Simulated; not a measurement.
# From PBE to G0W0: Si3N4 (I-43d), part 2 of 2

How far does one-shot GW move the PBE gap of Si3N4 (I-43d)?

PBE, then G0W0 on it, plane waves, PAW. Known limits of the many-body steps: finite bands, screening cutoff and k mesh; no spin-orbit coupling in G0W0.

So far. Step 2 (Bands along the symmetry lines): Over mesh and path the gap is 4.062 eV, from k = (0.000, 0.333, 0.333) to k = (0.150, -0.150, 0.150). The least direct gap found is 4.243 eV, at k = (0.000, 0.000, 0.200). On the 6×6×6 mesh alone the same run gives 4.074 eV, so that mesh misses an edge of PBE: 4.074 − 4.062 = +0.012 eV.

In doubt: masses and optical values from hybrid runs of this build are listed as unsure (in some of the runs), which bears on the screening that GW takes from such a start.

## (3) The quasiparticle correction

G0W0 replaces the xc potential by a self-energy built once from the orbitals of the start. Levels are corrected in the window of bands that the input names, at points of the mesh.

This step: G0W0 on PBE, plane waves, PAW.

File input.yaml:

```yaml
crystal:
  lattice:
    - [-3.23735, 3.23735, 3.23735]
    - [3.23735, -3.23735, 3.23735]
    - [3.23735, 3.23735, -3.23735]
  atoms:
    - { symbol: Si, position: [0.25, 0.125, 0.875] }
    - { symbol: Si, position: [0.875, 0.25, 0.125] }
    - { symbol: Si, position: [0.75, 0.375, 0.625] }
    - { symbol: Si, position: [0.625, 0.75, 0.375] }
    - { symbol: Si, position: [0.125, 0.875, 0.25] }
    - { symbol: Si, position: [0.375, 0.625, 0.75] }
    - { symbol: "N", position: [0.5628, 0.5628, 0.5628] }
    - { symbol: "N", position: [0.4372, 0.5, 0.0] }
    - { symbol: "N", position: [0.5, 0.0, 0.9372] }
    - { symbol: "N", position: [0.0, 0.4372, 0.5] }
    - { symbol: "N", position: [0.9372, 0.5, 0.0] }
    - { symbol: "N", position: [0.0628, 0.0628, 0.0628] }
    - { symbol: "N", position: [0.0, 0.9372, 0.5] }
    - { symbol: "N", position: [0.5, 0.0, 0.4372] }
kpoints:
  mp_grid: { grid: [4, 4, 4] }
hamiltonian:
  xc: pbe
scf:
  occupations: { method: fixed }
gw:
  n_empty_bands: 566
  ecut_chi: 150.0
  qp_bands: [v4, c4]
  qp_kpoints: band_edges
  screening: { model: contour_deformation }
```

On the command line:

```sh
$ dft run input.yaml --threads 3 --pin off --max-ram 64512MiB --backend cuda --events-out ev --progress --plain --runs-dir out --devices 1 --max-vram 24GiB  # rebuilt from the run's record
```

Numbers of over 12 decimals in the logs are rounded to 6 here.

Log:

```text
GPUs: using 1 of 1 available (devices: 1).
[...]
GPU FFT provider: cuFFT
GPU libraries: cuBLAS 13.8.1, cuFFT 12.4.0, cuSOLVER 12.3.2
Crystal: 14 atoms, lattice volume = 135.715 Å³
Basis set: ecut = 420 eV, 2659 PW (Γ)
Bands: 46, of which v1, the nominal top of the filled ones, is band 32 counted from 1 (31 counted from 0)
Symmetry: 24 space group operations
[...]
k-points: 8 of 64 (time reversal used)
[...]
GPU buffer pool allocated for 64000 grid points (all kernels)
[...]
SCF iter   1: F=—  HF=-6900.411869 eV  |F-HF|=—  |Δ(HF+E_count)|=         —  Δρ=2.55e-3  dr2=4.33e-3  ethr=1.77e-3  ⟨swp⟩=5.0  Hψ=1546  notcnv=0  defer=84
[...]
SCF iter   6: F=-6900.412682 eV  HF=-6900.412682 eV  |F-HF|=2.61e-9  |Δ(HF+E_count)|=   2.85e-8  Δρ=1.79e-6  dr2=3.37e-9  ethr=4.91e-11  ⟨swp⟩=10.6  Hψ=1960  notcnv=0
SCF 1 converged in 6 iterations: F = -6900.412682 eV  dr2 = 3.37e-9
[...]
NSCF: frozen V_eff on 8 k-points
the band table was solved once the SCF had ended and its energy, with any forces and stress, was formed, with the checks that follow a solve (1495 applications of the Hamiltonian). They found nothing against the state; the energy, forces and stress were not computed again (output.eigenvalues in the input reference)
[...]
G₀W₀ screening: q 1/8
[... further progress lines ...]
SCF converged after 6 iterations
Free energy (F): -6900.412682 eV
[...]
Internal energy: -6900.412682 eV  (E = F + TS)
E sigma→0 (E₀):  -6900.412682 eV
Fermi energy:    9.319223 eV
[...]
--- Band table (eV; the first three rows and the last of 8) ---
  k-point 0: bands = [... 28 lower, 9.1737, 9.1737, 9.1737, 9.2698, 13.9743, 13.9743, 14.0008, 14.0036, ... 10 higher]
  k-point 1: bands = [... 28 lower, 8.4330, 8.7801, 9.2423, 9.2515, 13.5418, 13.6986, 14.4509, 14.8507, ... 10 higher]
  k-point 2: bands = [... 28 lower, 8.0605, 8.0605, 9.3192, 9.3192, 14.3113, 14.3113, 15.2699, 15.2699, ... 10 higher]
  k-point 7: bands = [... 28 lower, 7.4286, 7.4286, 8.1362, 8.1362, 14.7482, 14.7482, 14.7482, 14.7482, ... 10 higher]
--- G₀W₀: contour deformation, 6 samples at zero and on the imaginary axis and 2 off it, 64 q-points, 566 empty bands' worth ---
  eigenvalues of the whole cell's RPA ε∞ on this k-mesh (on a slab, of 1 + 4πα/V) = 4.4350, 4.4350, 4.4350; static W/v taken at q = 0 is 0.225480
  bands read: the sum over 598 bands ends inside a degenerate multiplet in 3 slots, whose members it reads at an even weight; the widest, k=7: bands 597 to 602 (counted from 1) at 2/6 each
  gw.qp_kpoints: band_edges: 8 of 8 stored k-points solved, in 1 pass; an edge of the gap read off the rows below is read off those points alone
    ik  band        ε_KS         Σx   Σc(E_QP)       V_xc       Z   E_QP_lin       E_QP  E_QP is
     0    29      9.1737   -21.7002     3.1861   -17.6385  0.7870     8.2916     8.2981  root
     0    30      9.1737   -21.7002     3.1861   -17.6385  0.7870     8.2916     8.2981  root
     0    31      9.1737   -21.7002     3.1861   -17.6385  0.7870     8.2916     8.2981  root
     0    32      9.2698   -21.7840     3.2696   -17.6235  0.7866     8.3723     8.3789  root
     0    33     13.9743    -6.8365    -4.4267   -11.8935  0.8316    14.6071    14.6045  root
     0    34     13.9743    -6.8365    -4.4267   -11.8935  0.8316    14.6071    14.6045  root
     0    35     14.0008   -11.1161    -4.5060   -16.5096  0.8140    14.8935    14.8883  root
     0    36     14.0036    -8.7910    -4.4319   -14.0050  0.8234    14.7898    14.7858  root
     1    29      8.4330   -21.2945     3.3001   -17.0406  0.7842     7.4708     7.4793  root
     1    30      8.7801   -21.3614     3.2414   -17.1897  0.7869     7.8421     7.8498  root
     1    31      9.2423   -21.7607     3.1921   -17.6979  0.7871     8.3652     8.3715  root
     1    32      9.2515   -21.7912     3.2202   -17.6948  0.7867     8.3688     8.3752  root
     1    33     13.5418    -7.5409    -4.3857   -12.5815  0.8310    14.1995    14.1968  root
     1    34     13.6986    -7.1416    -4.3749   -12.1419  0.8318    14.3263    14.3239  root
     1    35     14.4509    -8.4740    -4.5687   -13.8396  0.8235    15.2521    15.2478  root
     1    36     14.8507    -8.6783    -4.6062   -14.1195  0.8197    15.6907    15.6857  root
     2    29      8.0605   -21.2233     3.3057   -16.9358  0.7857     7.0695     7.0787  root
     2    30      8.0605   -21.2233     3.3057   -16.9358  0.7857     7.0695     7.0787  root
     2    31      9.3192   -21.8790     3.2171   -17.7947  0.7869     8.4458     8.4521  root
     2    32      9.3192   -21.8790     3.2171   -17.7947  0.7869     8.4458     8.4521  root
     2    33     14.3113    -7.3177    -4.4728   -12.4598  0.8270    14.9837    14.9806  root
     2    34     14.3113    -7.3177    -4.4728   -12.4598  0.8270    14.9837    14.9806  root
     2    35     15.2699    -9.0793    -4.7569   -14.7197  0.8168    16.1593    16.1535  root
     2    36     15.2699    -9.0793    -4.7569   -14.7197  0.8168    16.1593    16.1535  root
     3    29      7.8819   -21.1145     3.3594   -16.7521  0.7841     6.8690     6.8789  root
     3    30      8.6297   -21.3124     3.2726   -17.0941  0.7861     7.6760     7.6841  root
     3    31      8.8855   -21.5445     3.2451   -17.3864  0.7864     7.9652     7.9725  root
     3    32      9.3175   -21.8696     3.2149   -17.7875  0.7869     8.4441     8.4504  root
     3    33     14.1414    -7.0734    -4.4658   -12.1868  0.8296    14.7918    14.7890  root
     3    34     14.2440    -7.5223    -4.5080   -12.7206  0.8270    14.9375    14.9342  root
     3    35     15.3561    -8.5457    -4.7519   -14.1636  0.8186    16.2279    16.2222  root
     3    36     15.5943    -8.7214    -4.7679   -14.3645  0.8150    16.4757    16.4695  root
     4    29      8.7854   -21.4606     3.2619   -17.2714  0.7863     7.8506     7.8582  root
     4    30      8.7854   -21.4606     3.2619   -17.2714  0.7863     7.8506     7.8582  root
     4    31      8.7854   -21.4606     3.2619   -17.2714  0.7863     7.8506     7.8582  root
     4    32      8.7854   -21.4606     3.2619   -17.2714  0.7863     7.8506     7.8582  root
     4    33     15.1155    -7.0342    -4.6660   -12.4074  0.8219    15.8266    15.8227  root
     4    34     15.1155    -7.0342    -4.6660   -12.4074  0.8219    15.8266    15.8227  root
     4    35     15.9292    -7.8782    -4.8644   -13.5937  0.8212    16.7860    16.7802  root
     4    36     15.9292    -7.8782    -4.8644   -13.5937  0.8212    16.7860    16.7802  root
[...]
6    33     14.1113    -6.9672    -4.4716   -12.0682  0.8300    14.7433    14.7407  root
     6    34     14.1113    -6.9672    -4.4716   -12.0682  0.8300    14.7433    14.7407  root
     6    35     15.2803    -7.7251    -4.6939   -13.1762  0.8199    16.0418    16.0374  root
     6    36     15.2803    -7.7251    -4.6939   -13.1762  0.8199    16.0418    16.0374  root
     7    29      7.4286   -21.0560     3.5059   -16.5068  0.7804     6.3734     6.3853  root
     7    30      7.4286   -21.0560     3.5059   -16.5068  0.7804     6.3734     6.3853  root
     7    31      8.1362   -21.2054     3.4630   -16.7329  0.7814     7.1164     7.1267  root
     7    32      8.1362   -21.2054     3.4630   -16.7329  0.7814     7.1164     7.1267  root
     7    33     14.7482    -6.8128    -4.6263   -12.0995  0.8274    15.4116    15.4085  root
     7    34     14.7482    -6.8128    -4.6263   -12.0995  0.8274    15.4116    15.4085  root
     7    35     14.7482    -6.8128    -4.6263   -12.0995  0.8274    15.4116    15.4085  root
     7    36     14.7482    -6.8128    -4.6263   -12.0995  0.8274    15.4116    15.4085  root
```

Elapsed: 23 s, on 1 × NVIDIA H100 80GB HBM3 (shared by 3 runs) with 3 threads of AMD EPYC 7R13 (Zen 3), shared host; peak memory 2.3 GiB; 45 s of CPU time.

This step gave:

```yaml
bands_summed: 598
rpa_eps_infinity_on_this_mesh_eigenvalues: 4.435, 4.435, 4.435
plane_waves_in_the_screening_matrix: 555
q_points_in_the_mesh: 64
g0w0_gap_over_the_corrected_points: 5.573 eV
k_of_the_valence_top: 0, 0, -0.5
k_of_the_conduction_bottom: 0.25, 0.25, -0.25
starting_gap_on_the_mesh: 4.126 eV
z_at_the_valence_top: 0.7869
z_at_the_conduction_bottom: 0.8349
least_direct_g0w0_gap_over_the_corrected_points: 5.822 eV
```

Over all 8 irreducible mesh points the G0W0 gap is 5.573 eV, from k = (0.000, 0.000, -0.500) to k = (0.250, 0.250, -0.250). The PBE gap of this run on the mesh is 4.126 eV. The two states that bound the G0W0 gap lie that far apart at the start, so the correction of the gap is 5.573 − 4.126 = +1.447 eV. The start of this run differs from the step before in mesh (6×6×6 and 4×4×4).

Labels follow the order of the start: v1 is the top filled band, c1 the lowest empty one; levels that stay degenerate share a row, the window can cut a multiplet, doubted levels are not marked in this list, bands outside the window were not corrected, and the list may be a part of the corrected levels. The levels before and after the correction (eV, zero at the valence-band top of each column):

```csv
,conduction bottom,valence top
Kohn-Sham,4.13,0.00
G0W0,5.57,0.00
```

```csv
,level,occupation,energy (eV)
Kohn-Sham,(0 0 -0.5) v3,2,-1.259
Kohn-Sham,(0 0 -0.5) v2-v1,2,0.000
Kohn-Sham,(0 0 -0.5) c1-c2,0,4.992
Kohn-Sham,(0 0 -0.5) c3,0,5.951
Kohn-Sham,(0.25 0.25 -0.25) v3,2,-0.818
Kohn-Sham,(0.25 0.25 -0.25) v2-v1,2,-0.401
Kohn-Sham,(0.25 0.25 -0.25) c1,0,4.126
Kohn-Sham,(0.25 0.25 -0.25) c2,0,4.367
Kohn-Sham,(0.25 0.25 -0.25) c3,0,5.717
G0W0,(0 0 -0.5) v3,2,-1.373
G0W0,(0 0 -0.5) v2-v1,2,0.000
G0W0,(0 0 -0.5) c1-c2,0,6.529
G0W0,(0 0 -0.5) c3,0,7.701
G0W0,(0.25 0.25 -0.25) v3,2,-0.919
G0W0,(0.25 0.25 -0.25) v2-v1,2,-0.440
G0W0,(0.25 0.25 -0.25) c1,0,5.573
G0W0,(0.25 0.25 -0.25) c2,0,5.893
G0W0,(0.25 0.25 -0.25) c3,0,7.401
```

The parts of the quasiparticle energy for the two states that bound the G0W0 gap, in eV on the run's own scale (QP = start + Σx + Σc − Vxc, with Σc at the quasiparticle energy):

```csv
edge,k,band,start,Σx,Σc,Vxc,Z,QP
valence top,"(0.000, 0.000, -0.500)",31,9.319,−21.879,3.217,−17.795,0.787,8.452
conduction bottom,"(0.250, 0.250, -0.250)",33,13.445,−6.717,−4.359,−11.656,0.835,14.025
```

## (4) The runs together

Each gap is the least one over the points named; times are wall times on shared hosts, not benchmarks. A G0W0 time includes the run's own self-consistent start. Rows marked * are further runs, not shown as steps, whose inputs differ from the G0W0 step on the same start in the columns given; solver thresholds can differ too.

```csv
level,mesh,"files, cutoff","bands summed, screening",points,gap (eV),valence top,conduction bottom,least direct gap (eV),time
PBE,6×6×6,"soft_2 PAW, 420 eV",-,mesh and path,4.062,"(0.000, 0.333, 0.333)","(0.150, -0.150, 0.150)",4.243,5.7 s
G0W0@PBE*,4×4×4,"soft_2 PAW, 420 eV","232, 75 eV",all 8 irreducible mesh points,5.323,"(0.000, 0.000, -0.500)","(0.250, 0.250, -0.250)",5.599,6.5 s
G0W0@PBE,4×4×4,"soft_2 PAW, 420 eV","598, 150 eV",all 8 irreducible mesh points,5.573,"(0.000, 0.000, -0.500)","(0.250, 0.250, -0.250)",5.822,23 s
G0W0@PBE*,4×4×4,"soft_2 PAW, 420 eV","598, 150 eV, plasmon pole",all 8 irreducible mesh points,5.522,"(0.000, 0.000, -0.500)","(0.250, 0.250, -0.250)",5.776,41 s
```

## (5) Outcome

| Property | Result |
| --- | --- |
| PBE gap over mesh and path | 4.062 eV, from k = (0.000, 0.333, 0.333) to k = (0.150, -0.150, 0.150) |
| G0W0@PBE gap over all 8 irreducible mesh points | 5.573 eV, from k = (0.000, 0.000, -0.500) to k = (0.250, 0.250, -0.250) |
| GW settings | 4×4×4 mesh, 566 empty bands, screening to 150 eV |
| known limits | finite bands, screening cutoff and k mesh; no spin-orbit coupling in G0W0 |

**Reading.** Over all 8 irreducible mesh points the G0W0 gap is 5.573 eV, from k = (0.000, 0.000, -0.500) to k = (0.250, 0.250, -0.250). The PBE gap of this run on the mesh is 4.126 eV. The two states that bound the G0W0 gap lie that far apart at the start, so the correction of the gap is 5.573 − 4.126 = +1.447 eV. The valence state moves by 8.452 − 9.319 = −0.867 eV and the conduction state by 14.025 − 13.445 = +0.580 eV, on the run's own scale; with 232 bands the edge states move by −0.399 and +0.798 eV, so the split between the edges depends on the bands and cutoff. Over mesh and path, PBE puts the valence top at k = (0.000, 0.333, 0.333) and conduction bottom at k = (0.150, -0.150, 0.150), where no G0W0 correction was computed. The G0W0 gap over the whole zone is therefore not known from this run; at its settings it can only be equal to or under the 5.573 eV found, and no correction is carried over from another point. For the start itself the gap is 4.062 eV over mesh and path and 4.126 eV on the mesh of the G0W0 run, in runs that differ in mesh (6×6×6 and 4×4×4). From 232 bands and 75 eV to 598 bands and 150 eV the gap moves by 5.573 − 5.323 = +0.250 eV; bands and screening cutoff rise together, so their parts are not told apart. Two runs can't test a law of convergence, so the limit is not known. With the plasmon pole model in place of the contour deformation model and all else as in the G0W0@PBE row with 598 bands, the gap differs by 5.522 − 5.573 = −0.051 eV. G0W0 on other starts in this series, not shown as steps and not all at these settings: 6.176 eV on HSE06 (4×4×4, soft_2 PAW, 598 bands, 150 eV) and 6.375 eV on PBE0 (4×4×4, soft_2 PAW, 598 bands, 150 eV). The G0W0 runs are scalar-relativistic. No pair of G0W0 runs that differ in the mesh alone is shown (4×4×4 is a supercell whose nearest images lie 22 Å apart), so the error from the mesh is not known here. G0W0 is shown with one set of atomic data (soft_2 PAW), so the error from the files is not known here.

[Paths, hosts, dates, memory and timing lines, banners, echoed tables and standing remarks are left out of the program output.]

[Logs are printed without paths, hosts, clocks, repeated set-up lines and the standing remarks that a program may print on its own settings, such as how far it seeks lower states.]

[Runs of the session that timed out or met a known fault of the program may be left out.]

[Cells called generated may have been cut or substituted from an entry of the Crystallography Open Database or the Materials Project.]

[Hosts, paths, dates, database ids (printed as entryN), source tags and the programs' standing remarks are cut or masked in the printed files.]

[Where an RPA ε∞ is given, it is that of the G0W0 mesh and is not shown converged in it. Names of k-points follow the symmetry that the program found, which can be lower than the space group named. Band edges on a path are those of the sampled points; other points can move an edge, and change direct to indirect where valleys lie close.]

[Hybrid gaps are those of their k-mesh and are not shown converged in it.]
